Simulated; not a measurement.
# K_i (4-fold void) (0) in a 40-atom cell of K2PtC2 (P-3m1)

Aim: the structure, spin and electronic states of K_i (4-fold void) in K2PtC2 (P-3m1) with charge 0. The model is a cell of 40 host atoms with 1 K put in.

Calculated with an electronic-structure code; plane-wave PAW DFT, LDA; relaxation and single points of a defect supercell.

## Step 1: Starting point

The cell holds 41 atoms: 17 K, 8 Pt and 16 C. Cell: a = 9.944 Å, b = 9.944 Å, c = 10.318 Å, α = 90.0°, β = 90.0°, γ = 120.0°. It derives from K2PtC2 (space group P-3m1). Nearest the centre at fractional (0.348, 0.240, 0.344): K41 at 0.00 Å, K1 at 2.44 Å, C34 at 2.45 Å, Pt33 at 2.45 Å, K2 at 2.49 Å, K7 at 2.85 Å, K21 at 2.86 Å, C40 at 3.17 Å.

Coordinates:

```xyz
41
Lattice="9.9444 0.0000 0.0000 -4.9722 8.6121 0.0000 0.0000 0.0000 10.3180" Properties=species:S:1:pos:R:3 pbc="T T T"
K     0.0000    2.8707    3.9983
K     2.4861    1.4353    1.1607
Pt    0.0000    0.0000    2.5795
C     0.0000    0.0000    4.5265
C     0.0000    0.0000    0.6325
K     0.0000    2.8707    9.1573
K     2.4861    1.4353    6.3197
Pt    0.0000    0.0000    7.7385
C     0.0000    0.0000    9.6855
C     0.0000    0.0000    5.7914
K    -2.4861    7.1767    3.9983
K     0.0000    5.7414    1.1607
Pt   -2.4861    4.3060    2.5795
C    -2.4861    4.3060    4.5265
C    -2.4861    4.3060    0.6325
K    -2.4861    7.1767    9.1573
K     0.0000    5.7414    6.3197
Pt   -2.4861    4.3060    7.7385
C    -2.4861    4.3060    9.6855
C    -2.4861    4.3060    5.7914
K     4.9722    2.8707    3.9983
K     7.4583    1.4353    1.1607
Pt    4.9722    0.0000    2.5795
C     4.9722    0.0000    4.5265
C     4.9722    0.0000    0.6325
K     4.9722    2.8707    9.1573
K     7.4583    1.4353    6.3197
Pt    4.9722    0.0000    7.7385
C     4.9722    0.0000    9.6855
C     4.9722    0.0000    5.7914
K     2.4861    7.1767    3.9983
K     4.9722    5.7414    1.1607
Pt    2.4861    4.3060    2.5795
C     2.4861    4.3060    4.5265
C     2.4861    4.3060    0.6325
K     2.4861    7.1767    9.1573
K     4.9722    5.7414    6.3197
Pt    2.4861    4.3060    7.7385
C     2.4861    4.3060    9.6855
C     2.4861    4.3060    5.7914
K     2.2621    2.0673    3.5543
```

Known beforehand: the electronic dielectric constant, (3.57, 3.57, 16.94), and the static one, (5.69, 5.69, 25.27), computed on the host (DFPT, LDA).

The cell's shortest repeat is 9.9 Å.

The run is spin-polarised, with the moment locked to 1 μB.

## Step 2: Geometry, LDA

Each atom starts 0.05 Å or so off its site in a random direction. Forces are taken at one point at (¼, ¼, ¼). The electron count is odd, so at least one spin is unpaired; this run locks the moment at 1 μB.

Contents of q0_M1.relax/input.yaml:

```yaml
crystal:
  lattice:
    - [4.97218275, 3.0e-08, 0.0]
    - [-2.4860914, 4.30603656, 0.0]
    - [0.0, 0.0, 5.15899584]
  atoms:
    - { symbol: K, position: [0.33333333, 0.66666667, 0.77501362] }
    - { symbol: K, position: [0.66666667, 0.33333333, 0.22498638] }
    - { symbol: Pt, position: [0.0, 0.0, 0.5] }
    - { symbol: C, position: [0.0, 0.0, 0.87740809] }
    - { symbol: C, position: [0.0, 0.0, 0.12259191] }
  supercell: [2, 2, 2]
  defects:
    - { interstitial: { symbol: K, position: [0.347501, 0.240046, 0.344472] } }
basis:
  ecutwfc: 420
  xc_grid: 2
hamiltonian:
  xc: lda
kpoints:
  mp_grid: { grid: [1, 1, 1], shift: [0.25, 0.25, 0.25] }
magnetization:
  spin_polarized: true
  initial_magnetization: 1
  spin_locking: { lock_magnetization: hard }
scf:
  occupations: { method: fixed }
  max_iter: 100
output:
  forces: true
  charged_corrections: { epsilon: [3.57, 3.57, 16.94], static_epsilon: [5.69, 5.69, 25.27] }
relax:
  f_tol: 0.02
  max_steps: 80
  random_displacement: { amplitude: 0.05, seed: 2982 }
checkpoint:
  write: "../q0_M1.relax.run"
  compress: false
  write_wavefunctions: true
  write_every: 100000
```

On the command line:

```sh
$ dft run input.yaml --threads 2 --pin off --max-ram 3768MiB --backend cpu --events-out ev --progress --plain --runs-dir out
```

Numbers of over 12 decimals in the logs are rounded to 6 here.

Log:

```text
[... repeated set-up lines and file paths are left out, and long positions are rounded to six places ...]
Engine: dft, aarch64-unknown-linux-gnu
Pseudopotentials: kind: paw
Pseudopotential: K, paw, valence charge 9, recommended cutoff 420 eV (normal), K.paw
Pseudopotential: Pt, paw, valence charge 18, recommended cutoff 420 eV (normal), Pt.paw
Pseudopotential: C, paw, valence charge 4, recommended cutoff 420 eV (normal), C.paw
Functional definition: SPW92
  exchange = slater_x
  correlation = pw_c
Crystal: 41 atoms, lattice volume = 883.649 Å³
Basis set: ecut = 420 eV, 17219 PW (Γ), exchange–correlation on 144×144×144 points (8 copies of the dense FFT grid, shifted against one another)
Bands: 222, of which v1, the nominal top of the filled ones, is band 181 counted from 1 (180 counted from 0)
Symmetry: 1 space group operations
k-points: 1
Non-local potential: K, projectors of the file, l = 0: 3, l = 1: 2, l = 2: 2
Non-local potential: Pt, projectors of the file, l = 0: 3, l = 1: 2, l = 2: 2, l = 3: 1
Non-local potential: C, projectors of the file, l = 0: 2, l = 1: 2, l = 2: 1
PAW form: soft (Blöchl's): semilocal exchange-correlation on the pseudo side does not see the compensation charge
PAW frozen core: K, regenerated for the run's functional, and the local potential with it (the file was generated under x = pbe(κ = 0.804, μ = 0.219515), c = pbe(β = 0.066725))
PAW frozen core: Pt, regenerated for the run's functional, and the local potential with it (the file was generated under x = pbe(κ = 0.804, μ = 0.219515), c = pbe(β = 0.066725))
PAW frozen core: C, regenerated for the run's functional, and the local potential with it (the file was generated under x = pbe(κ = 0.804, μ = 0.219515), c = pbe(β = 0.066725))
PAW one-centre angular grid: K, 110 points (default); XC on 64 Gauss nodes
PAW one-centre angular grid: Pt, 590 points (default); XC on 64 Gauss nodes
PAW one-centre angular grid: C, 110 points (default); XC on 64 Gauss nodes
Initial density: superposition of atomic densities (chi_scale 0.1, normalization cell, long waves kept (reshape's long-wave potential 0.12 eV rms))
Starting moments: Σ|m| = 1 μB on 41 of 41 sites
Initial wavefunctions: pseudopotential atomic-orbital guess
Functional: x = slater, c = lda
SCF iter   1: F=—  HF=-127335.623069 eV  |F-HF|=—  |Δ(HF+E_count)|=         —  Δρ=7.95e-2 (↑7.74e-2 ↓7.95e-2)  dr2=4.33e2  dr2_m=7.82e-2  M=1.000 μB ∫|m|=1.022 μB  β_m=0.30  ethr=3.10e-3  ⟨swp⟩=6.0  Hψ=1502  notcnv=0  defer=70
preconditioner: auto → Resta (q_TF=auto, 2.350 Å⁻¹)  ε∞=4.0  [insulator: Δε(μ)=0.036 eV  Ē_g=11.566 eV  n_scr=210 (ndim 8)  ℏωp=20.0 eV  f_vac=0.000  ε∞_Penn≈4.0]
spin=Collinear: Resta preconditioning applied to the charge; magnetization (m = ρ↑ − ρ↓) channel mixes plain (no charge-response kernel on spin).
SCF iter   2: F=—  HF=-127284.483635 eV  |F-HF|=—  |Δ(HF+E_count)|=    5.11e1  Δρ=2.08e-2 (↑1.98e-2 ↓2.08e-2)  dr2=1.19e1  dr2_m=1.50e-2  M=1.000 μB ∫|m|=1.004 μB  β_m=0.29  ethr=3.10e-3  ⟨swp⟩=4.0  Hψ=1013  notcnv=0  defer=76
SCF iter   3: F=—  HF=-127282.818381 eV  |F-HF|=—  |Δ(HF+E_count)|=    1.67e0  Δρ=1.43e-2 (↑1.36e-2 ↓1.43e-2)  dr2=4.88e0  dr2_m=8.96e-3  M=1.000 μB ∫|m|=1.004 μB  β_m=0.60  ethr=3.10e-3  ⟨swp⟩=2.0  Hψ=489  notcnv=0  defer=78
SCF iter   4: F=—  HF=-127281.803442 eV  |F-HF|=—  |Δ(HF+E_count)|=    1.01e0  Δρ=4.37e-3 (↑4.37e-3 ↓3.81e-3)  dr2=1.08e0  dr2_m=7.73e-3  M=1.000 μB ∫|m|=1.018 μB  β_m=0.55  ethr=1.35e-3  ⟨swp⟩=2.0  Hψ=748  notcnv=0  defer=76
SCF iter   5: F=—  HF=-127281.690164 eV  |F-HF|=—  |Δ(HF+E_count)|=   1.13e-1  Δρ=2.18e-3 (↑2.18e-3 ↓1.67e-3)  dr2=2.78e-1  dr2_m=3.58e-3  M=1.000 μB ∫|m|=1.023 μB  β_m=0.62  ethr=2.99e-4  ⟨swp⟩=3.0  Hψ=522  notcnv=0  defer=79
SCF iter   6: F=—  HF=-127281.678771 eV  |F-HF|=—  |Δ(HF+E_count)|=   1.14e-2  Δρ=1.68e-3 (↑1.68e-3 ↓7.64e-4)  dr2=1.59e-1  dr2_m=4.25e-3  M=1.000 μB ∫|m|=1.020 μB  β_m=0.55  ethr=7.71e-5  ⟨swp⟩=3.0  Hψ=526  notcnv=0  defer=79
SCF iter   7: F=—  HF=-127281.673494 eV  |F-HF|=—  |Δ(HF+E_count)|=   5.28e-3  Δρ=5.40e-4 (↑5.40e-4 ↓4.48e-4)  dr2=1.94e-2  dr2_m=2.09e-4  M=1.000 μB ∫|m|=1.019 μB  β_m=0.61  ethr=4.41e-5  ⟨swp⟩=2.5  Hψ=476  notcnv=0  defer=79
SCF iter   8: F=—  HF=-127281.674030 eV  |F-HF|=—  |Δ(HF+E_count)|=   5.37e-4  Δρ=2.20e-4 (↑2.20e-4 ↓2.08e-4)  dr2=2.67e-3  dr2_m=8.87e-6  M=1.000 μB ∫|m|=1.019 μB  β_m=0.63  ethr=5.37e-6  ⟨swp⟩=2.5  Hψ=511  notcnv=0  defer=79
SCF iter   9: F=—  HF=-127281.674395 eV  |F-HF|=—  |Δ(HF+E_count)|=   3.65e-4  Δρ=1.06e-4 (↑1.06e-4 ↓9.69e-5)  dr2=5.86e-4  dr2_m=4.64e-6  M=1.000 μB ∫|m|=1.019 μB  β_m=0.62  ethr=7.40e-7  ⟨swp⟩=2.0  Hψ=638  notcnv=0  defer=79
SCF iter  10: F=—  HF=-127281.674479 eV  |F-HF|=—  |Δ(HF+E_count)|=   8.42e-5  Δρ=3.57e-5 (↑3.57e-5 ↓3.51e-5)  dr2=7.16e-5  dr2_m=5.32e-7  M=1.000 μB ∫|m|=1.019 μB  β_m=0.66  ethr=1.62e-7  ⟨swp⟩=2.0  Hψ=677  notcnv=0  defer=79
SCF iter  11: F=—  HF=-127281.674499 eV  |F-HF|=—  |Δ(HF+E_count)|=   2.05e-5  Δρ=1.93e-5 (↑1.93e-5 ↓1.78e-5)  dr2=1.82e-5  dr2_m=1.61e-7  M=1.000 μB ∫|m|=1.019 μB  β_m=0.65  ethr=1.98e-8  ⟨swp⟩=2.0  Hψ=514  notcnv=0  defer=79
SCF iter  12: F=—  HF=-127281.674502 eV  |F-HF|=—  |Δ(HF+E_count)|=   2.10e-6  Δρ=7.91e-6 (↑7.91e-6 ↓7.08e-6)  dr2=2.35e-6  dr2_m=4.01e-8  M=1.000 μB ∫|m|=1.019 μB  β_m=0.68  ethr=2.77e-9  ⟨swp⟩=4.0  Hψ=1239  notcnv=0
SCF iter  13: F=-127281.674502 eV  HF=-127281.674502 eV  |F-HF|=2.52e-7  |Δ(HF+E_count)|=   5.18e-7  Δρ=3.28e-6 (↑3.28e-6 ↓2.91e-6)  dr2=4.77e-7  dr2_m=5.20e-9  M=1.000 μB ∫|m|=1.019 μB  ethr=6.52e-10  ⟨swp⟩=3.0  Hψ=954  notcnv=0
SCF 1 converged in 13 iterations: F = -127281.674502 eV  dr2 = 4.77e-7
  greatest PAW one-centre occupation: 1.000 electrons in one spin orbital (limit 2), on the Pt atom at site 32 (counted from 0), in its partial waves of l = 0
relax step   1: F+E_penalty+E_count = -127281.67450184 eV  Δ(F+E_penalty+E_count) = +0.000e0 eV  max|allowed force component| = 4.753e0 eV/Å  Δτ_max = 0.0000 Å  (13 SCF iters, dr2 threshold 1.00e-5 eV, accepted)
[... the SCF cycles and remarks between the steps are left out from here to the last step ...]
relax step   2: F+E_penalty+E_count = -127283.94245220 eV  Δ(F+E_penalty+E_count) = -2.268e0 eV  max|allowed force component| = 1.665e0 eV/Å  Δτ_max = 0.1951 Å  (8 SCF iters, dr2 threshold 1.00e-4 eV, accepted)
relax step   3: F+E_penalty+E_count = -127284.65955829 eV  Δ(F+E_penalty+E_count) = -7.171e-1 eV  max|allowed force component| = 7.290e-1 eV/Å  Δτ_max = 0.1948 Å  (7 SCF iters, dr2 threshold 1.00e-4 eV, accepted)
relax step   4: F+E_penalty+E_count = -127284.95839052 eV  Δ(F+E_penalty+E_count) = -2.988e-1 eV  max|allowed force component| = 3.217e-1 eV/Å  Δτ_max = 0.2000 Å  (7 SCF iters, dr2 threshold 6.52e-5 eV, accepted)
relax step   5: F+E_penalty+E_count = -127285.02454388 eV  Δ(F+E_penalty+E_count) = -6.615e-2 eV  max|allowed force component| = 4.204e-2 eV/Å  Δτ_max = 0.1769 Å  (8 SCF iters, dr2 threshold 1.98e-5 eV, accepted)
relax step   6: F+E_penalty+E_count = -127285.02666685 eV  Δ(F+E_penalty+E_count) = -2.123e-3 eV  max|allowed force component| = 4.902e-2 eV/Å  Δτ_max = 0.0419 Å  (10 SCF iters, accepted)
relax step   7: F+E_penalty+E_count = -127285.01257227 eV  Δ(F+E_penalty+E_count) = +1.409e-2 eV  max|allowed force component| = 1.263e-1 eV/Å  Δτ_max = 0.1404 Å  (10 SCF iters, rejected (line search))
SCF iter   1: F=—  HF=-127285.070668 eV  |F-HF|=—  |Δ(HF+E_count)|=         —  Δρ=1.92e-3 (↑1.90e-3 ↓1.92e-3)  dr2=1.43e-1  dr2_m=2.33e-4  M=1.000 μB ∫|m|=1.022 μB  β_m=0.30  ethr=4.01e-4  ⟨swp⟩=5.0  Hψ=1022  notcnv=0  defer=78
SCF iter   2: F=—  HF=-127285.044670 eV  |F-HF|=—  |Δ(HF+E_count)|=   2.60e-2  Δρ=1.24e-3 (↑1.24e-3 ↓1.21e-3)  dr2=5.58e-2  dr2_m=3.71e-4  M=1.000 μB ∫|m|=1.024 μB  β_m=0.48  ethr=3.95e-5  ⟨swp⟩=2.0  Hψ=723  notcnv=0  defer=79
SCF iter   3: F=—  HF=-127285.030371 eV  |F-HF|=—  |Δ(HF+E_count)|=   1.43e-2  Δρ=6.00e-4 (↑6.00e-4 ↓4.05e-4)  dr2=1.53e-2  dr2_m=4.06e-4  M=1.000 μB ∫|m|=1.023 μB  β_m=0.45  ethr=1.55e-5  ⟨swp⟩=2.0  Hψ=637  notcnv=0  defer=79
SCF iter   4: F=—  HF=-127285.028391 eV  |F-HF|=—  |Δ(HF+E_count)|=   1.98e-3  Δρ=2.66e-4 (↑2.66e-4 ↓1.93e-4)  dr2=2.28e-3  dr2_m=8.31e-5  M=1.000 μB ∫|m|=1.023 μB  β_m=0.57  ethr=4.25e-6  ⟨swp⟩=2.0  Hψ=434  notcnv=0  defer=79
SCF iter   5: F=—  HF=-127285.028106 eV  |F-HF|=—  |Δ(HF+E_count)|=   2.85e-4  Δρ=1.28e-4 (↑1.28e-4 ↓8.92e-5)  dr2=9.20e-4  dr2_m=1.50e-5  M=1.000 μB ∫|m|=1.023 μB  β_m=0.57  ethr=6.33e-7  ⟨swp⟩=2.0  Hψ=513  notcnv=0  defer=74
SCF iter   6: F=—  HF=-127285.028021 eV  |F-HF|=—  |Δ(HF+E_count)|=   8.46e-5  Δρ=4.49e-5 (↑4.49e-5 ↓3.51e-5)  dr2=1.17e-4  dr2_m=1.71e-6  M=1.000 μB ∫|m|=1.023 μB  β_m=0.61  ethr=2.55e-7  ⟨swp⟩=2.0  Hψ=447  notcnv=0  defer=74
SCF iter   7: F=—  HF=-127285.028022 eV  |F-HF|=—  |Δ(HF+E_count)|=   3.29e-7  Δρ=2.34e-5 (↑2.34e-5 ↓1.90e-5)  dr2=2.90e-5  dr2_m=3.73e-7  M=1.000 μB ∫|m|=1.023 μB  β_m=0.60  ethr=3.25e-8  ⟨swp⟩=2.0  Hψ=515  notcnv=0  defer=74
SCF iter   8: F=—  HF=-127285.027825 eV  |F-HF|=—  |Δ(HF+E_count)|=   1.97e-4  Δρ=8.68e-6 (↑8.68e-6 ↓7.67e-6)  dr2=3.01e-6  dr2_m=6.45e-8  M=1.000 μB ∫|m|=1.023 μB  β_m=0.73  ethr=8.03e-9  ⟨swp⟩=2.0  Hψ=588  notcnv=0  defer=74
SCF iter   9: F=—  HF=-127285.027826 eV  |F-HF|=—  |Δ(HF+E_count)|=   7.09e-7  Δρ=2.31e-6 (↑2.31e-6 ↓2.29e-6)  dr2=2.73e-7  dr2_m=3.22e-9  M=1.000 μB ∫|m|=1.023 μB  β_m=0.75  ethr=8.35e-10  ⟨swp⟩=2.0  Hψ=603  notcnv=0  defer=74
SCF iter  10: F=—  HF=-127285.027826 eV  |F-HF|=—  |Δ(HF+E_count)|=   5.48e-8  Δρ=1.35e-6 (↑1.35e-6 ↓1.19e-6)  dr2=1.01e-7  dr2_m=1.31e-9  M=1.000 μB ∫|m|=1.023 μB  β_m=0.69  ethr=2.77e-11  ⟨swp⟩=4.0  Hψ=1300  notcnv=0
SCF iter  11: F=-127285.027826 eV  HF=-127285.027826 eV  |F-HF|=8.16e-9  |Δ(HF+E_count)|=   1.35e-9  Δρ=4.90e-7 (↑4.90e-7 ↓4.43e-7)  dr2=1.64e-8  dr2_m=1.02e-10  M=1.000 μB ∫|m|=1.023 μB  ethr=2.77e-11  ⟨swp⟩=3.0  Hψ=1148  notcnv=0
SCF 8 converged in 11 iterations: F = -127285.027826 eV  dr2 = 1.64e-8
relax step   8: F+E_penalty+E_count = -127285.02782558 eV  Δ(F+E_penalty+E_count) = -1.159e-3 eV  max|allowed force component| = 1.554e-2 eV/Å  Δτ_max = 0.0211 Å  (11 SCF iters, accepted)
NSCF: frozen V_eff on 1 k-points
the band table was solved once a step of the walk had ended and its energy, with any forces and stress, was formed, with the checks that follow a solve (1960 applications of the Hamiltonian). They found nothing against the state; [...]
SCF converged after 11 iterations
Stability checked in part: among states of this total moment the steps that led to this state did not find it unstable. No probe was made; neither looks for a lower state of another moment (fixed_total_moment; see scf.lower_state_search)
Magnetization: 1.0000 μB (181.0000 up, 180.0000 down)
Absolute magnetization: 1.0240 μB (∫|ρ↑−ρ↓|, with the PAW one-centre terms)
Spin contamination: 0.0003 ħ² per cell (⟨S²⟩ above its minimum at these occupations)
Per-site moments (μB) at R_I (Å): [(0.00245064, 1.122901), (0.00844453, 1.176897), (0.00652421, 0.799305), [... 38 left out ...]
Free energy (F): -127285.027826 eV
Harris-Foulkes:  -127285.027826 eV  (|F-HF|=8.16e-9)
Internal energy: -127285.027826 eV  (E = F + TS)
E sigma→0 (E₀):  -127285.027826 eV
Fermi energy:    7.983039 (↑ 7.983039, ↓ 5.918933) eV
--- Per-component energies (eV) ---
  E_band       = -4756.354195
  E_kinetic    = 10859.137783
  E_local      = -35531.332864  (includes V_loc(G=0)·N_el)
  E_nonlocal   = 2378.387681
  E_hartree    = 13346.582369
  E_xc         = -5103.996857
  E_vxc        = -6146.563449  (∫ρ·V_xc dr)
  E_paw        = -87517.598733  (= ΣΔE_a)
  E_vpaw       = -3009.147785  (= ΣTr[D̂ρ^β])
  E_aug_tail   = 0.001552  (compensation charges beyond the density's cutoff)
  E_ewald      = -25725.302531
  E_core_change = 9.093775  (= ΣΔE_core)
  E_smearing   = -0.000000  (= −TS)
  E_closure    = -0.000000  (closes the sum)
  Σ components = -127285.027826   (vs F -127285.027826, Δ=0.00e0)
--- Forces (eV/Å), atoms counted from 1 ---
  atom   1  K     -0.00443729     0.00040517    -0.00271297
  atom   2  K     -0.00204645     0.00236740     0.00328307
  atom   3  Pt     0.00060776    -0.00051681     0.00044440
  atom   4  C     -0.00042643    -0.00592438    -0.00596294
  [... 2 atoms left out ...]
  atom   7  K     -0.00306349     0.00461093    -0.00659422
  [... 13 atoms left out ...]
  atom  21  K      0.00152076     0.00182045    -0.00244065
  [... 11 atoms left out ...]
  atom  33  Pt    -0.00118455    -0.00028717    -0.00100805
  atom  34  C     -0.00012384     0.00818836    -0.00837161
  [... 5 atoms left out ...]
  atom  40  C     -0.00131027     0.00431994    -0.00539620
  atom  41  K     -0.00002334    -0.00146717     0.00251241
  max |Σ_I F_I| component: 1.22e-5 eV/Å
--- Band table (eV) ---
  k-point 0 ↑: bands = ["-91.0440", "-91.0412", "-91.0357", "-91.0349", [... 214 left out ...] "11.9259", "11.9668", "12.0078", "12.0243"]
  k-point 0 ↓: bands = ["-91.0407", "-91.0381", "-91.0319", "-91.0302", [... 214 left out ...] "11.9496", "11.9905", "12.0307", "12.0500"]
--- Relaxed structure (8 steps of the walk, 7 accepted, 0 SCFs on fresh bases) ---
  F+E_penalty+E_count = -127285.02782558 eV   max|allowed force component| = 1.554e-2 eV/Å
  atoms:
    - { symbol: K, position: [0.158560, 0.345245, 0.394386] }
    - { symbol: K, position: [0.333521, 0.169382, 0.053150] }
    - { symbol: Pt, position: [0.003766, 0.003895, 0.250070] }
    - { symbol: C, position: [0.005754, 0.005240, 0.439074] }
    [... 2 atoms left out ...]
    - { symbol: K, position: [0.332746, 0.169600, 0.660955] }
    [... 13 atoms left out ...]
    - { symbol: K, position: [0.686570, 0.343698, 0.397436] }
    [... 11 atoms left out ...]
    - { symbol: Pt, position: [0.499631, 0.498685, 0.249338] }
    - { symbol: C, position: [0.499261, 0.497373, 0.438218] }
    [... 5 atoms left out ...]
    - { symbol: C, position: [0.499187, 0.496067, 0.561506] }
    - { symbol: K, position: [0.333804, 0.168268, 0.365945] }
```

Run time: 4.3 min. Hardware: 2 threads of Arm Neoverse V2, shared host; peak memory 2.2 GiB; 8.5 min of CPU time.

The steps of the relaxation:

| step | energy less that of the first step (eV) | largest force component (eV/Å) |
| --- | --- | --- |
| 1 | 0.0000 | 4.7526 |
| 2 | -2.2680 | 1.6648 |
| 3 | -2.9851 | 0.7290 |
| 4 | -3.2839 | 0.3217 |
| 5 | -3.3500 | 0.0420 |
| 6 | -3.3522 | 0.0490 |
| 7 | -3.3381 | 0.1263 |
| 8 | -3.3533 | 0.0155 |

Relaxation step 7 was tried and not accepted.

The atoms that moved most (Å, from the sites as typed, ahead of the random displacement, the mean shift of all atoms taken out):

| atom | dx | dy | dz | length |
| --- | --- | --- | --- | --- |
| K41 | 0.221 | -0.622 | 0.223 | 0.697 |
| K2 | -0.011 | 0.020 | -0.610 | 0.611 |
| K7 | -0.020 | 0.022 | 0.502 | 0.503 |
| K21 | 0.147 | 0.085 | 0.104 | 0.200 |
| K1 | -0.139 | 0.099 | 0.073 | 0.186 |
| K11 | 0.001 | -0.159 | 0.080 | 0.177 |
| K26 | 0.072 | 0.050 | 0.046 | 0.099 |
| C30 | -0.080 | 0.051 | -0.010 | 0.096 |

The largest force component ends at 0.0155 eV/Å, within the tolerance of 0.02 eV/Å. The energy fell by 3.35 eV, counted from the randomly displaced start.

Neighbours of K41 at the end:

| atom | distance (Å) |
| --- | --- |
| C24 | 2.895 |
| C4 | 2.924 |
| C34 | 2.931 |
| K7 | 3.044 |
| K1 | 3.048 |
| K11 | 3.054 |
| K21 | 3.055 |
| Pt23 | 3.068 |
| Pt3 | 3.084 |
| Pt33 | 3.089 |

(Continued in part 2 of 2.)

[Logs are printed without paths, hosts, clocks, repeated set-up lines and the standing remarks that a program may print on its own settings, such as how far it seeks lower states.]

[Hosts, paths, dates, database ids (printed as entryN), source tags and the programs' standing remarks are cut or masked in the printed files.]

[A defect's name tells the site on which it was built; relaxed atoms can leave that site.]

[For some hosts the program warned that the k-mesh of the response run may be too coarse for force constants and the static dielectric constant; such warnings are not shown here.]
